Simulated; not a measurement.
# Pulling apart: apex to apex contact, between Pd (111) faces with pyramids, part 6 of 6

When does the contact break, and what does it conduct before?

The experiment to be reproduced. The histogram of clean palladium break junctions peaks at about 1.8 G0 for a one-atom contact (Csonka et al., Phys. Rev. Lett. (2004), arXiv:cond-mat/0404538).

DFT PBE, plane waves, PAW; relaxation of a junction, electrodes held but for their tips (the session's first sound run).

So far, conductance of the junction (G₀): step 3 (transmission, displacement -1 Å) 2.55; step 5 (displacement -0.7 Å) 2.62; step 7 (displacement -0.4 Å) 2.42; step 9 (displacement -0.1 Å) 2.21; step 11 (displacement 0.3 Å) 2.07.

## (14) Transmission, displacement 0.7 Å

This step: DFT PBE, plane waves, PAW; transmission of a junction between electrodes.

The transmission is computed for this geometry in the same way.

Input file input.yaml:

```yaml
crystal:
  lattice:
    - [8.3580021536, 0.0, 0.0]
    - [4.1790010768, 7.2382421899, 0.0]
    - [0.0, 0.0, 23.3617747831]
  atoms:
    - { symbol: Pd, position: [0.722222222, 0.722222222, 1.0e-10] }
    - { symbol: Pd, position: [0.722222222, 0.055555556, 1.0e-10] }
    - { symbol: Pd, position: [0.722222222, 0.388888889, 1.0e-10] }
    - { symbol: Pd, position: [0.055555556, 0.722222222, 1.0e-10] }
    - { symbol: Pd, position: [0.0555555557, 0.0555555557, 1.0e-10] }
    - { symbol: Pd, position: [0.0555555557, 0.3888888887, 1.0e-10] }
    - { symbol: Pd, position: [0.388888889, 0.722222222, 1.0e-10] }
    - { symbol: Pd, position: [0.3888888887, 0.0555555557, 1.0e-10] }
    - { symbol: Pd, position: [0.388888889, 0.388888889, 1.0e-10] }
    - { symbol: Pd, position: [0.8333333333, 0.8333333333, 0.0973710296] }
    - { symbol: Pd, position: [0.833333333, 0.166666667, 0.0973710296] }
    - { symbol: Pd, position: [0.833333333, 0.5, 0.0973710296] }
    - { symbol: Pd, position: [0.166666667, 0.833333333, 0.0973710296] }
    - { symbol: Pd, position: [0.1666666667, 0.1666666667, 0.0973710296] }
    - { symbol: Pd, position: [0.166666667, 0.5, 0.0973710296] }
    - { symbol: Pd, position: [0.5, 0.833333333, 0.0973710296] }
    - { symbol: Pd, position: [0.5, 0.166666667, 0.0973710296] }
    - { symbol: Pd, position: [0.5, 0.5, 0.0973710296] }
    - { symbol: Pd, position: [0.9444444443, 0.9444444443, 0.1947420581] }
    - { symbol: Pd, position: [0.944444444, 0.277777778, 0.1947420581] }
    - { symbol: Pd, position: [0.9444444443, 0.6111111113, 0.1947420581] }
    - { symbol: Pd, position: [0.277777778, 0.944444444, 0.1947420581] }
    - { symbol: Pd, position: [0.277777778, 0.277777778, 0.1947420581] }
    - { symbol: Pd, position: [0.277777778, 0.611111111, 0.1947420581] }
    - { symbol: Pd, position: [0.6111111113, 0.9444444443, 0.1947420581] }
    - { symbol: Pd, position: [0.611111111, 0.277777778, 0.1947420581] }
    - { symbol: Pd, position: [0.611111111, 0.611111111, 0.1947420581] }
    - { symbol: Pd, position: [0.389346798, 0.389346798, 0.287451065] }
    - { symbol: Pd, position: [0.721306404, 0.389346798, 0.287451065] }
    - { symbol: Pd, position: [0.389346798, 0.721306404, 0.287451065] }
    - { symbol: Pd, position: [0.5, 0.5, 0.3775268423] }
    - { symbol: Pd, position: [0.5, 0.5, 0.525102129] }
    - { symbol: Pd, position: [0.610653202, 0.610653202, 0.6151779063] }
    - { symbol: Pd, position: [0.278693596, 0.610653202, 0.6151779063] }
    - { symbol: Pd, position: [0.610653202, 0.278693596, 0.6151779063] }
    - { symbol: Pd, position: [0.388888889, 0.388888889, 0.7078869131] }
    - { symbol: Pd, position: [0.388888889, 0.722222222, 0.7078869131] }
    - { symbol: Pd, position: [0.3888888887, 0.0555555557, 0.7078869131] }
    - { symbol: Pd, position: [0.722222222, 0.388888889, 0.7078869131] }
    - { symbol: Pd, position: [0.722222222, 0.722222222, 0.7078869131] }
    - { symbol: Pd, position: [0.722222222, 0.055555556, 0.7078869131] }
    - { symbol: Pd, position: [0.0555555557, 0.3888888887, 0.7078869131] }
    - { symbol: Pd, position: [0.055555556, 0.722222222, 0.7078869131] }
    - { symbol: Pd, position: [0.0555555557, 0.0555555557, 0.7078869131] }
    - { symbol: Pd, position: [0.5, 0.5, 0.8052579416] }
    - { symbol: Pd, position: [0.5, 0.833333333, 0.8052579416] }
    - { symbol: Pd, position: [0.5, 0.166666667, 0.8052579416] }
    - { symbol: Pd, position: [0.833333333, 0.5, 0.8052579416] }
    - { symbol: Pd, position: [0.8333333333, 0.8333333333, 0.8052579416] }
    - { symbol: Pd, position: [0.833333333, 0.166666667, 0.8052579416] }
    - { symbol: Pd, position: [0.166666667, 0.5, 0.8052579416] }
    - { symbol: Pd, position: [0.166666667, 0.833333333, 0.8052579416] }
    - { symbol: Pd, position: [0.1666666667, 0.1666666667, 0.8052579416] }
    - { symbol: Pd, position: [0.611111111, 0.611111111, 0.9026289711] }
    - { symbol: Pd, position: [0.6111111113, 0.9444444443, 0.9026289711] }
    - { symbol: Pd, position: [0.611111111, 0.277777778, 0.9026289711] }
    - { symbol: Pd, position: [0.9444444443, 0.6111111113, 0.9026289711] }
    - { symbol: Pd, position: [0.9444444443, 0.9444444443, 0.9026289711] }
    - { symbol: Pd, position: [0.944444444, 0.277777778, 0.9026289711] }
    - { symbol: Pd, position: [0.277777778, 0.611111111, 0.9026289711] }
    - { symbol: Pd, position: [0.277777778, 0.944444444, 0.9026289711] }
    - { symbol: Pd, position: [0.277777778, 0.277777778, 0.9026289711] }
kpoints:
  mp_grid: { grid: [4, 4, 1] }
scf:
  occupations: { method: fermi_dirac, width: 0.1 }
hamiltonian:
  xc: pbe
output:
  transmission:
    leads: [[53, 0]]
    e_range: [-0.28, 0.28]
    de: 0.035
    kmesh: [4, 4]
  write_potential: true
  write_density: true
  volumetric_format: npy
```

Command:

```
$ dft run input.yaml --threads 8 --pin off --max-ram 20480MiB --backend cpu --events-out ev --progress --plain --runs-dir out
```

Numbers of over 12 decimals in the logs are rounded to 6 here.

The program printed:

```text
[...]
Crystal: 62 atoms, lattice volume = 1413.323 Å³
Basis set: ecut = 420 eV, 27511 PW (Γ)
Bands: 670, of which v1, the nominal top of the filled ones, is band 558 counted from 1 (557 counted from 0)
Symmetry: 12 space group operations
[...]
k-points: 4 of 16
[...]
--- Transmission ---
  basis      : 517 plane waves across, 38 finite elements along
  points     : 4, standing for a mesh of 4 x 4
[...]
filled         : 45.5 meV over the level at which it is neutral
    channels       : 1.056250e1 a spin
[...]
junction   : crystal 0 to crystal 0, -0.44 to 20.65 Å
    transmission   : 1.205430e0 a spin
[...]
resistance     : 5.6816e-3 Ω µm² beyond half of each lead's own
[key lines of the parts left out:]
SCF converged after 13 iterations
Free energy (F): -432302.411147 eV
Fermi energy:    11.031313 eV
```

Elapsed: 19 min, on 8 threads of Arm Neoverse V2, shared host; peak memory 12 GiB; 2.2 h of CPU time.

The conductance is 1.22 G₀. The conductance is 0.59 times that of the last run that gave one. The lead's Hamiltonian steps by 59.0 meV, which the program calls too much for a lead. The largest term of the program's error estimate is 82 %, from the steps of its leads' Hamiltonians or their offsets.

## (15) The series together

Times are for 8 threads of Arm Neoverse V2, shared host. The series side by side:

| no. | displacement (Å) | conductance at 300 K (G₀) | time | memory (GiB) |
| --- | --- | --- | --- | --- |
| 1 | -1 | 2.547 | 18 min | 12 |
| 2 | -0.7 | 2.616 | 16 min | 13 |
| 3 | -0.4 | 2.422 | 17 min | 13 |
| 4 | -0.1 | 2.208 | 19 min | 13 |
| 5 | 0.3 | 2.066 | 19 min | 12 |
| 6 | 0.7 | 1.224 | 19 min | 12 |

The runs together. The transmission by energy, zero at the Fermi level:

| energy (eV) | -1 | -0.7 | -0.4 | -0.1 | 0.3 | 0.7 |
| --- | --- | --- | --- | --- | --- | --- |
| -0.280 | 2.64 | 2.59 | 2.58 | 2.57 | 2.37 | 0.813 |
| -0.245 | 2.76 | 2.67 | 2.62 | 2.58 | 2.32 | 0.868 |
| -0.210 | 2.76 | 2.55 | 2.47 | 2.45 | 2.38 | 1.11 |
| -0.175 | 2.74 | 2.77 | 2.61 | 2.55 | 2.50 | 1.04 |
| -0.140 | 2.59 | 2.77 | 2.62 | 2.52 | 2.39 | 1.14 |
| -0.105 | 2.46 | 2.79 | 2.68 | 2.57 | 2.57 | 1.22 |
| -0.070 | 2.21 | 2.55 | 2.48 | 2.34 | 2.37 | 1.44 |
| -0.035 | 2.43 | 2.49 | 2.25 | 2.07 | 2.07 | 1.54 |
| 0.000 | 2.60 | 2.69 | 2.45 | 2.23 | 2.18 | 1.21 |
| 0.035 | 2.65 | 2.61 | 2.39 | 2.21 | 1.94 | 0.910 |
| 0.070 | 2.67 | 2.66 | 2.52 | 2.26 | 1.60 | 0.861 |
| 0.105 | 2.60 | 2.66 | 2.52 | 2.15 | 1.47 | 0.873 |
| 0.140 | 2.54 | 2.42 | 2.06 | 1.71 | 1.16 | 0.770 |
| 0.175 | 2.14 | 1.89 | 1.82 | 1.22 | 1.01 | 0.712 |
| 0.210 | 2.03 | 1.94 | 1.35 | 1.12 | 0.973 | 0.699 |
| 0.245 | 2.06 | 1.45 | 1.08 | 1.03 | 0.950 | 0.689 |
| 0.280 | 1.08 | 1.19 | 1.03 | 1.01 | 0.935 | 0.685 |

## (16) Results

| Property | Result |
| --- | --- |
| conductance at -1.0 Å | 2.55 G₀ |
| conductance at -0.7 Å | 2.62 G₀ |
| conductance at -0.4 Å | 2.42 G₀ |
| conductance at -0.1 Å | 2.21 G₀ |
| conductance at 0.3 Å | 2.07 G₀ |
| conductance at 0.7 Å | 1.22 G₀ |
| largest mean force between two steps, from the relaxed energies | 1.49 nN |
| conductance of the contact, histogram peak, measured | 1.8 G₀ (Csonka et al., Phys. Rev. Lett. (2004), arXiv:cond-mat/0404538) |

In words: The computed conductance ahead of the peak force of 2.2 G₀ stands against 1.8 G₀ measured, 1.2 times the nearest measured value. One ideal geometry is set against a histogram over many junctions. Along the trace the conductance goes from 2.55 G₀ to 1.22 G₀. The mean force, from the relaxations' energies at zero smearing, peaks at 1.49 nN between -0.1 and 0.3 Å, and it has not fallen to half of that by the last step, so the contact still bears load. Only 8 atoms are free, and every relaxation keeps 12 symmetry operations or more, which bars some slips and sideways moves. On the relaxations' thin mesh such forces are good to some tenths of a nN. Each step is relaxed from the one before without thermal motion; a real trace also samples thermal rearrangements. Transport is coherent and elastic here: the atoms are frozen, so scattering by vibrations plays no part. The free region is short: held atoms still bear up to 0.5 eV/Å after a relaxation. In 6 runs the program finds the step of the lead's Hamiltonian too large, so longer leads may change the transmission. One term of the program's error estimate for a conductance, of a junction or of the perfect wire, reaches 82 % in this session. A junction with open d shells ran without spin, and none was tried there; atoms at the junction may want a moment.

[Logs are printed without paths, hosts, clocks, repeated set-up lines and the standing remarks that a program may print on its own settings, such as how far it seeks lower states.]

[Hosts, paths, dates, database ids (printed as entryN), source tags and the programs' standing remarks are cut or masked in the printed files.]
